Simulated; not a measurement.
# Optical response of a layer of SiO2 (model structure), part 2 of 2

Aim: how much light one layer of SiO2 (model structure) absorbs, and at which energies. The cell was made here by substitution or stacking, whether or not such a phase is known.

DFT, PBE, plane-wave PAW, default files, scalar-relativistic, independent-particle optical response without local fields.

So far: Set-up; Relaxation.

## 3. Ground state and bands

First the ground state: is it a metal or has it a gap?

This step: DFT, PBE, plane-wave PAW, default files, scalar-relativistic, ground state.

The cell differs from the one that the last finished run ended in (c 27.484 → 16.830 Å).

Contents of input.yaml:

```yaml
crystal:
  lattice:
    - [2.6982248279, 0.0, 0.0]
    - [1.349112414, 2.3367312461, 0.0]
    - [0.0, 0.0, 16.83]
  atoms:
    - { symbol: Si, position: [0.3333333333, 0.3333333333, 0.5] }
    - { symbol: O, position: [0.0, 0.0, 0.4455822578] }
    - { symbol: O, position: [0.6666666667, 0.6666666667, 0.5544177422] }
kpoints:
  mp_grid: { grid: [11, 11, 1] }
  band_path:
    path:
      - [0.0, 0.0, 0.0]
      - [0.0, -0.5, 0.0]
      - [0.33333333, -0.33333333, 0.0]
      - [0.0, 0.0, 0.0]
    npoints: 20
scf:
  occupations: { method: fermi_dirac, width: 0.05 }
  n_extra_bands: 7
hamiltonian:
  xc: pbe
  pseudopotentials: { kind: paw }
output:
  forces: true
  stress: true
  populations: true
  write_bands: true
  write_density: true
  write_potential: true
  elf: true
  volumetric_format: npy
```

Started as:

```sh
$ dft run input.yaml --threads 4 --pin off --max-ram 8192MiB --backend cpu --events-out ev --progress --plain --runs-dir out
```

Numbers of over 12 decimals in the logs are rounded to 6 here.

The program printed:

```text
[...]
Crystal: 3 atoms, lattice volume = 106.114 Å³
Basis set: ecut = 420 eV, 2103 PW (Γ), exchange–correlation on 40×40×240 points (8 copies of the dense FFT grid, shifted against one another)
Bands: 15, of which v1, the nominal top of the filled ones, is band 8 counted from 1 (7 counted from 0)
Symmetry: 12 space group operations
[...]
k-points: 16 of 121
[...]
SCF iter   1: F=—  HF=-1773.148523 eV  |F-HF|=—  |Δ(HF+E_count)|=         —  Δρ=1.94e-3  dr2=4.02e-3  ethr=1.77e-3  ⟨swp⟩=8.6  Hψ=1936  notcnv=0  defer=5
[...]
SCF iter   6: F=-1773.148535 eV  HF=-1773.148535 eV  |F-HF|=5.63e-9  |Δ(HF+E_count)|=   9.99e-7  Δρ=4.64e-6  dr2=1.15e-8  ethr=6.25e-10  ⟨swp⟩=20.1  Hψ=2450  notcnv=0
SCF 1 converged in 6 iterations: F = -1773.148535 eV  dr2 = 1.15e-8
[...]
NSCF: frozen V_eff on 61 k-points
WARN: The output density's exchange-correlation potential varies sharply where the density is thin. Do not read a vacuum level from v_tot or v_xc, or from such a field of the output density. On a cell that repeats whose density bears no net charge and no dipole along the vacuum's axis use v_es (v_loc + v_h of the components); under efield.dipole_correction with no amplitude use v_es + v_field, which holds any externa [...]
SCF converged after 6 iterations
Free energy (F): -1773.148535 eV
[...]
Internal energy: -1773.148535 eV  (E = F + TS)
E sigma→0 (E₀):  -1773.148535 eV
Fermi energy:    -1.619593 eV
[...]
--- Forces (eV/Å), atoms counted from 1 ---
  atom   1  Si    -0.00000000     0.00000000     0.00000000
  atom   2  O      0.00000000     0.00000000     0.00196016
  atom   3  O     -0.00000000    -0.00000000    -0.00196016
  max |Σ_I F_I| component: 9.25e-18 eV/Å
--- Stress (GPa, compression-positive) ---
        0.002698      -0.000000       0.000000
       -0.000000       0.002698       0.000000
        0.000000       0.000000      -0.005820
  P = ⅓ Tr σ = -0.0001 GPa (-0.001 kbar)
--- Band table (eV; the first three rows and the last of 16) ---
  k-point 0: bands = [... 4 lower, -6.9168, -5.8604, -5.8604, -5.5634, 1.6046, 3.3933, 3.8119, 3.8655, ... 3 higher]
  k-point 1: bands = [... 4 lower, -7.1279, -6.3088, -5.8394, -5.2787, 2.1090, 3.7111, 4.0339, 4.1869, ... 3 higher]
  k-point 2: bands = [... 4 lower, -7.5861, -7.1784, -5.8739, -5.0491, 3.1551, 4.3027, 4.6083, 5.0540, ... 3 higher]
  k-point 15: bands = [... 4 lower, -10.4670, -8.6663, -5.7553, -5.4708, 5.4441, 8.2440, 8.9267, 9.3039, ... 3 higher]
--- Löwdin populations: 3 sites ---
  site symbol       q [e]
     0     Si      2.3665
     1      O      6.7022
     2      O      6.7022
  spilling = 0.014311 (of n_electrons = 16.000000)
```

The job ended after 2.8 s (4 threads of Intel Xeon Platinum 8375C at 2.90GHz (Ice Lake), shared host; peak memory 0.36 GiB).

Reading the cycles: dr2 is the Hartree energy of the density residual (eV), the measure of convergence; HF is the Harris–Foulkes estimate of the energy, which meets the free energy F at convergence.

This step gave:

| Quantity | Value |
| --- | --- |
| free energy | -1773.1485 eV |
| Fermi energy | -1.620 eV |
| gap by band count | 6.609 eV |
| electrons | 16 |
| symmetry operations | 12 |
| gap on the k-mesh | 6.609 eV |
| gap on the path | 6.592 eV |
| least direct gap on the path | 7.168 eV |

There is a gap, 6.59 eV on the path, so no carriers' term is needed.

The electronic bands at the labelled points (eV, zero at the Fermi level; v1 is the highest filled band, c1 the lowest empty one):

| point | v4 | v3 | v2 | v1 | c1 | c2 | c3 | c4 |
| --- | --- | --- | --- | --- | --- | --- | --- | --- |
| Γ | -5.30 | -4.24 | -4.24 | -3.94 | 3.22 | 5.01 | 5.43 | 5.49 |
| halfway | -6.33 | -5.91 | -4.34 | -3.43 | 5.37 | 6.21 | 6.85 | 7.39 |
| M | -7.06 | -4.99 | -4.64 | -4.17 | 4.68 | 7.08 | 9.36 | 11.18 |
| halfway | -8.21 | -6.08 | -4.39 | -3.86 | 6.05 | 8.40 | 9.84 | 11.32 |
| K | -8.86 | -7.26 | -3.97 | -3.97 | 7.20 | 10.51 | 10.64 | 10.64 |
| halfway | -7.10 | -5.19 | -5.09 | -3.37 | 6.04 | 7.07 | 7.16 | 8.21 |
| Γ | -5.30 | -4.24 | -4.24 | -3.94 | 3.22 | 5.01 | 5.43 | 5.49 |

ELF in the ca plane at fractional y = 0.000, with atoms of O within 0.2 Å of it. It is the smooth field of the valence electrons, not physical close to the nuclei.

Values, 5 rows by 16 columns, each cell a mean:
```
0.00 0.00 0.00 0.00 0.00 0.17 0.76 0.69 0.18 0.06 0.01 0.00 0.00 0.00 0.00 0.00
0.00 0.00 0.00 0.00 0.00 0.03 0.34 0.51 0.48 0.43 0.05 0.00 0.00 0.00 0.00 0.00
0.00 0.00 0.00 0.00 0.00 0.00 0.08 0.24 0.66 0.60 0.09 0.00 0.00 0.00 0.00 0.00
0.00 0.00 0.00 0.00 0.00 0.07 0.54 0.66 0.34 0.27 0.03 0.00 0.00 0.00 0.00 0.00
0.00 0.00 0.00 0.00 0.00 0.21 0.79 0.61 0.17 0.02 0.00 0.00 0.00 0.00 0.00 0.00
```
Atoms in or near the plane, at fractional coordinates: O at (0.45, 0.00).

Electrostatic potential energy in the ca plane at fractional y = 0.000, with atoms of O within 0.2 Å of it. With pseudopotentials it is smooth inside the atoms' cores, unlike the true potential.

Ten even steps from '0' (-23 eV) to '9' (4 eV), each cell a mean:
```
99999999999999999910026788999999999999999999
99999999999999999962245678999999999999999999
99999999999999999987532468999999999999999999
99999999999999999987510357999999999999999999
99999999999999999987521367999999999999999999
99999999999999999985444578999999999999999999
99999999999999999930036678999999999999999999
99999999999999999800016788999999999999999999
```
Atoms in or near the plane, at fractional coordinates: O at (0.45, 0.00).

## 4. Spectrum

The spectrum is a sum over vertical transitions between filled and empty bands at the fixed density, so many empty bands are needed.

This step: DFT, PBE, plane-wave PAW, default files, scalar-relativistic, independent-particle optical response without local fields.

input.yaml, the sections that differ from step 3:

```yaml
kpoints:
  mp_grid: { grid: [11, 11, 1] }
scf:
  occupations: { method: fixed }
output:
  optics:
    e_range: [0, 20]
    de: 0.05
    sigma: 0.1
    nscf_kmesh: { grid: [21, 21, 1] }
    bands: { spectra_wanted_up_to: 20 }
# crystal, hamiltonian: as in step 3
```

The program printed:

```text
[...]
Crystal: 3 atoms, lattice volume = 106.114 Å³
Basis set: ecut = 420 eV, 2103 PW (Γ)
Bands: 12, of which v1, the nominal top of the filled ones, is band 8 counted from 1 (7 counted from 0)
Symmetry: 12 space group operations
[...]
k-points: 16 of 121
[...]
SCF iter   1: F=—  HF=-1773.148468 eV  |F-HF|=—  |Δ(HF+E_count)|=         —  Δρ=1.89e-3  dr2=3.73e-3  ethr=1.77e-3  ⟨swp⟩=6.1  Hψ=1439  notcnv=0  defer=26
[...]
SCF iter   8: F=-1773.148576 eV  HF=-1773.148576 eV  |F-HF|=2.27e-12  |Δ(HF+E_count)|=  6.23e-11  Δρ=4.02e-8  dr2=1.56e-12  ethr=1.00e-12  ⟨swp⟩=13.9  Hψ=1342  notcnv=0
SCF 1 converged in 8 iterations: F = -1773.148576 eV  dr2 = 1.56e-12
[...]
output.optics: what the bands over the 36 summed would add to eps1, eps2 and the energy-loss function is held between a lower and an upper bound (8 Lanczos steps). eps1, eps2 and their loss function (loss_summed_bands) are given on every row as the summed bands alone make them. Along an axis, on a row where the two bounds hold the loss function to about 1 % of the greater of itself and 0.5 % of |1/eps|, its cell (loss_completed) is given, with the completed eps1 and eps2 that it is formed of (a cell that is left empty reads nan in the table and null in the record). The two bounds hold it so along every axis on all 401 rows up to 20.000 eV. [rest of the remark cut]
SCF converged after 8 iterations
Free energy (F): -1773.148576 eV
[...]
Internal energy: -1773.148576 eV  (E = F + TS)
E sigma→0 (E₀):  -1773.148576 eV
Fermi energy:    -5.003998 eV
[...]
--- Band table (eV; the first three rows and the last of 16) ---
  k-point 0: bands = [... 4 lower, -6.9168, -5.8603, -5.8603, -5.5633, 1.6052, 3.3943, 3.7928, 3.8668]
  k-point 1: bands = [... 4 lower, -7.1279, -6.3088, -5.8394, -5.2786, 2.1098, 3.7130, 4.0157, 4.1871]
  k-point 2: bands = [... 4 lower, -7.5861, -7.1783, -5.8738, -5.0491, 3.1559, 4.3051, 4.5990, 5.0455]
  k-point 15: bands = [... 4 lower, -10.4669, -8.6662, -5.7553, -5.4707, 5.4442, 8.2442, 8.9271, 9.3044]
```

Elapsed: 15 s, on 4 threads; peak memory 0.7 GiB; 49 s of CPU time.

Read-outs, printed or worked out from the files:

- static polarisability along x: 0.8619 Å
- onset (0.5 % absorbance, or the direct gap if higher): 7.393 eV
- strongest absorbance peak: 11.88 eV
- peak absorbance: 24.38 %
- least direct gap on the mesh: 7.169 eV
- bands summed: 36
- spectra valid up to: 25.91 eV
- program's estimate of the k-sum error in Im epsilon: 0.06 %
- electrons in the f-sum: 9.805

The absorbance of the free sheet, E ∥ x or y by photon energy; read off at these points:

```csv
photon energy (eV),"absorbance of the free sheet, E ∥ x or y (%)"
7.00,1.1e-4
7.50,2.07
8.00,2.63
8.50,2.48
9.00,4.40
9.50,4.59
10.00,4.34
10.50,6.03
11.00,8.99
11.50,12.3
11.90,24.3
12.00,22.2
12.50,14.1
13.00,10.9
13.50,10.5
14.00,12.2
14.50,12.8
14.65,14.2
15.00,11.1
15.50,15.1
15.85,15.6
16.00,15.0
16.50,14.6
16.60,14.9
17.00,10.2
17.40,12.5
17.50,11.9
18.00,8.58
18.50,7.26
19.00,7.89
19.50,6.31
20.00,4.82
```

Table of Im polarisability per area, E ∥ x or y by photon energy; read off at these points:

```csv
photon energy (eV),"Im polarisability per area, E ∥ x or y (Å)"
7.00,2.5e-5
7.50,0.444
8.00,0.531
8.50,0.471
9.00,0.805
9.50,0.798
10.00,0.714
10.50,0.964
11.00,1.42
11.50,1.93
11.90,4.36
12.00,3.82
12.50,2.08
13.00,1.49
13.50,1.37
14.00,1.56
14.50,1.60
14.65,1.79
15.00,1.31
15.50,1.82
15.85,1.85
16.00,1.74
16.50,1.64
17.00,1.06
17.50,1.22
18.00,0.823
18.50,0.667
19.00,0.711
19.50,0.544
20.00,0.399
```

Table of Re polarisability per area, E ∥ x or y by photon energy:

```
photon energy (eV)  Re polarisability per area, E ∥ x or y (Å)
                 0                                       0.862
                 1                                       0.867
                 2                                       0.884
                 3                                       0.915
                 4                                       0.963
                 5                                        1.04
                 6                                        1.16
                 7                                        1.42
                 8                                        1.43
                 9                                        1.61
                10                                        1.49
                11                                        2.10
                12                                      -0.269
                13                                      -0.203
                14                                       0.445
                15                                      -0.235
                16                                      -0.573
                17                                      -0.818
                18                                       -1.03
                19                                      -0.736
                20                                      -0.697
```

The most distinct maxima of the absorbance of the free sheet, E ∥ x or y lie at 11.90, 14.65 and 15.85 eV, the highest at 11.9 eV. 

## 5. Static response with local fields

A static field by perturbation theory: the induced potential is included, and the Born charges come with it.

This step: DFT, PBE, plane-wave PAW, default files, scalar-relativistic, static field response by perturbation theory with local fields.

input.yaml, the sections that differ from step 4:

```yaml
crystal:
  lattice:
    - [2.6982248279, 0.0, 0.0]
    - [1.349112414, 2.3367312461, 0.0]
    - [0.0, 0.0, 16.83]
  atoms:
    - { symbol: Si, position: [0.3333333333, 0.3333333333, 0.5] }
    - { symbol: O, position: [0.0, 0.0, 0.4455822578] }
    - { symbol: O, position: [0.6666666667, 0.6666666667, 0.5544177422] }
  periodic: [true, true, false]
dielectric: {}
# kpoints, scf, hamiltonian: as in step 4
# output: removed
```

The program printed:

```text
[...]
Warning: crystal.symmetry: narrowed to the stabiliser of the run's FFT grids — unitary ops 12 → 6. A dielectric: run reduces its k-points by its symmetry operations and, unless it solves one direction alone, fills in the field directions that it does not solve by them, which is exact only for operations that map its FFT grids onto themselves: under any other, a row that it fills in would bear another direction's share of the grids' error, or an atom's Born charges a like atom's. Excluded: 6 operations. The run can therefore solve more perturbations, solve them on more k-points, or both, and cost more. [rest of the remark cut]
[...]
Crystal: 3 atoms, lattice volume = 173.157 Å³
Basis set: ecut = 420 eV, 3433 PW (Γ), exchange–correlation on 40×40×384 points (8 copies of the dense FFT grid, shifted against one another)
Bands: 12, of which v1, the nominal top of the filled ones, is band 8 counted from 1 (7 counted from 0)
Symmetry: 12 space group operations
k-points: 36 of 121 (irreducible under 2 space group operations, time reversal used)
[...]
SCF iter   1: F=—  HF=-1773.147844 eV  |F-HF|=—  |Δ(HF+E_count)|=         —  Δρ=1.42e-3  dr2=3.69e-3  ethr=1.77e-3  ⟨swp⟩=8.9  Hψ=3818  notcnv=0  defer=64
[...]
SCF iter   9: F=-1773.148708 eV  HF=-1773.148708 eV  |F-HF|=3.64e-12  |Δ(HF+E_count)|=  1.13e-10  Δρ=2.35e-8  dr2=5.07e-13  ethr=1.00e-12  ⟨swp⟩=21.8  Hψ=4615  notcnv=0
SCF 1 converged in 9 iterations: F = -1773.148708 eV  dr2 = 5.07e-13
[...]
DFPT response loops at Γ: preconditioner auto → none (the input reference at scf.mixing.eps_inf says where Resta's filter doesn't serve); β = 0.50; Broyden in place of MSR1
SCF converged after 9 iterations
Free energy (F): -1773.148708 eV
[...]
Internal energy: -1773.148708 eV  (E = F + TS)
E sigma→0 (E₀):  -1773.148708 eV
Fermi energy:    -8.981303 eV
[...]
--- Band table (eV; the first three rows and the last of 36) ---
  k-point 0: bands = [... 4 lower, -10.8944, -9.8377, -9.8377, -9.5406, -2.3726, -0.5910 (-0.5912°), -0.1869, -0.0807]
  k-point 1: bands = [... 4 lower, -11.1053, -10.2861, -9.8167, -9.2559, -1.8680, -0.2844 (-0.2853°), 0.1287, 0.1523]
  k-point 2: bands = [... 4 lower, -11.5635, -11.1557, -9.8513, -9.0264, -0.8217 (-0.8217°), 0.3094 (0.3088°), 0.6661, 1.0329]
  k-point 35: bands = [... 4 lower, -13.8607, -12.2911, -10.0339, -9.2591, 1.3196, 3.8364, 4.3384, 4.9158]
  ° read free of the cell's end (the report's vacuum.weakly_bound_levels)
--- Dielectric response (ions clamped): 2 representative field directions + reference, on 36 of 121 k-points (Σ response iterations 13) ---
  ε∞ (high-frequency dielectric tensor):
        1.378721     0.000000     0.000000
       -0.000000     1.378721     0.000000
       -0.000000     0.000000     1.099114
  α∞ (the layer's polarisability for a field applied outside it; Å, Gaussian; ε∞ is over the cell's 27.463 Å):
        0.827683     0.000000     0.000000
       -0.000000     0.827683     0.000000
       -0.000000     0.000000     0.216610
  Born effective charges Z* (e; rows j = field, columns β = displacement):
    site 0:
         4.02818   -0.00000   -0.00000
        -0.00000    4.02818    0.00000
        -0.00000    0.00000    0.82404
    site 1:
        -2.01409    0.00000    0.00000
         0.00000   -2.01409   -0.00000
         0.00000   -0.00000   -0.41202
    site 2:
        -2.01409    0.00000   -0.00000
         0.00000   -2.01409   -0.00000
        -0.00000   -0.00000   -0.41202
  Z* charge neutrality: 4.464e-5 e pre-enforcement
  k-mesh period / interband length: 29.7 Å / 1.19 Å = 24.87 at k = (0.0000, 0.0000, 0.0000), direct gap 7.168 eV — 14 or more, which is no proof of convergence; an axis of the mesh has one division: compare the results on two meshes, or along an axis of vacuum in a longer cell
```

It took 13 s on 4 threads; peak memory 0.62 GiB.

Numbers from this step:

```
static polarisability along x : 0.8277 Å
```

Polarisability per area with local fields (Å):

```
0.8277 0.0000 0.0000
0.0000 0.8277 0.0000
0.0000 0.0000 0.2166
```

Diagonal elements. Born, by row:

```
atom  Z*xx (e)  Z*yy (e)  Z*zz (e)
 Si1     4.028     4.028     0.824
  O2    -2.014    -2.014    -0.412
  O3    -2.014    -2.014    -0.412
```

The principal values of the polarisability per area with local fields are 0.2166, 0.8277 and 0.8277 Å.

## 6. Outcome

```json
{
 "gap on the path": "6.59 eV",
 "least direct gap on the path": "7.17 eV",
 "static polarisability along x": "0.862 Å",
 "onset (0.5 % absorbance, or the direct gap if higher)": "7.39 eV",
 "strongest absorbance peak": "11.9 eV",
 "peak absorbance": "24.4 %",
 "static polarisability along x (static response with local fields)": "0.828 Å"
}
```

What this shows: At this level (PBE, independent particles) the SiO2 sheet has a static in-plane polarisability of 0.86 Å (0.83 Å with local fields) and absorbs 0.0 % of green light at normal incidence. The gap is indirect (6.59 eV), so absorption without phonons can begin only at the direct gap of 7.17 eV. In the base run the highest peak of the absorbance is 24.4 % of normally incident light, at 11.88 eV (E ∥ x, up to 20 eV). With local fields and the functional's kernel the static response is 0.828 against 0.862 for independent particles (-4 %). In the base spectrum excitons and phonon-assisted transitions are missing, and so are local fields; PBE gaps are as a rule too small, which pulls the onset down and the polarisability up. In the base run ε includes the program's bounded estimate of what the bands above those summed add. In the base run the cell is 16.8 Å high, and the in-plane polarisability is (ε − 1) times that height over 4π; a run in another cell uses its own height. Besides steps told in other documents, this task had 1 step that ran out of time; those not told in a step above aren't shown.

[Logs are printed without paths, hosts, clocks, repeated set-up lines and the standing remarks that a program may print on its own settings, such as how far it seeks lower states.]

[Hosts, paths, dates, database ids (printed as entryN), source tags and the programs' standing remarks are cut or masked in the printed files.]
